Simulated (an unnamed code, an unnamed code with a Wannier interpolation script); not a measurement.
Planning a run of the unnamed code on Cd2SnO4 (Pbam). The input:

```yaml
crystal:
  lattice:
    - [5.546, 0.0, 0.0]
    - [0.0, 9.888, 0.0]
    - [0.0, 0.0, 3.193]
  atoms:
    - { symbol: Cd, position: [0.0595337399, 0.3236745959, 0.5] }
    - { symbol: Cd, position: [0.9404662601, 0.6763254041, 0.5] }
    - { symbol: Cd, position: [0.5595337399, 0.1763254041, 0.5] }
    - { symbol: Cd, position: [0.4404662601, 0.8236745959, 0.5] }
    - { symbol: Sn, position: [0.0, 0.0, 0.0] }
    - { symbol: Sn, position: [0.5, 0.5, 0.0] }
    - { symbol: O, position: [0.3653603451, 0.3066504116, 0.0] }
    - { symbol: O, position: [0.6346396549, 0.6933495884, 0.0] }
    - { symbol: O, position: [0.8653603451, 0.1933495884, 0.0] }
    - { symbol: O, position: [0.1346396549, 0.8066504116, 0.0] }
    - { symbol: O, position: [0.2371646379, 0.0382866214, 0.5] }
    - { symbol: O, position: [0.7628353621, 0.9617133786, 0.5] }
    - { symbol: O, position: [0.7371646379, 0.4617133786, 0.5] }
    - { symbol: O, position: [0.2628353621, 0.5382866214, 0.5] }
kpoints:
  mp_grid: { grid: [4, 2, 4] }
  band_path:
    path:
      - [[0.0, 0.0, 0.0], [0.5, 0.0, 0.0], [0.5, 0.5, 0.0], [0.0, 0.5, 0.0], [0.0, 0.0, 0.0], [0.0, 0.0, 0.5], [0.5, 0.0, 0.5], [0.5, 0.5, 0.5], [0.0, 0.5, 0.5], [0.0, 0.0, 0.5]]
      - [[0.5, 0.0, 0.0], [0.5, 0.0, 0.5]]
      - [[0.0, 0.5, 0.0], [0.0, 0.5, 0.5]]
      - [[0.5, 0.5, 0.0], [0.5, 0.5, 0.5]]
    npoints: 10
hamiltonian:
  xc: lda
scf:
  occupations: { method: fermi_dirac, width: 0.02 }
  n_extra_bands: 16
magnetization:
  noncollinear: true
  spin_orbit: true
output:
  eigenvalues: true
```

```sh
dft run input.yaml --threads 3 --pin off --max-ram 92160MiB --backend cuda --events-out ev --progress --plain --runs-dir out --devices 1 --max-vram 13GiB  # rebuilt from the run's record
```

**Question.** Estimate wall time and host memory on 1 × NVIDIA H100 80GB HBM3 (shared by 6 runs) with 3 threads of AMD EPYC 7R13 (Zen 3), shared host.

It took 15 s; on shared hardware allow 7.6 s to 30 s. Peak host memory was 3.5 GiB. The sizes that set the cost: 3441 plane waves a state, 18 irreducible k points and 10 SCF cycles.

[Paths, hosts, dates, memory and timing lines, banners, echoed tables and standing remarks are left out of the program output.]

[Logs are printed without paths, hosts, clocks, repeated set-up lines and the standing remarks that a program may print on its own settings, such as how far it seeks lower states.]

[Runs of the session that timed out or met a known fault of the program may be left out.]

[Hosts, paths, dates, database ids (printed as entryN), source tags and the programs' standing remarks are cut or masked in the printed files.]
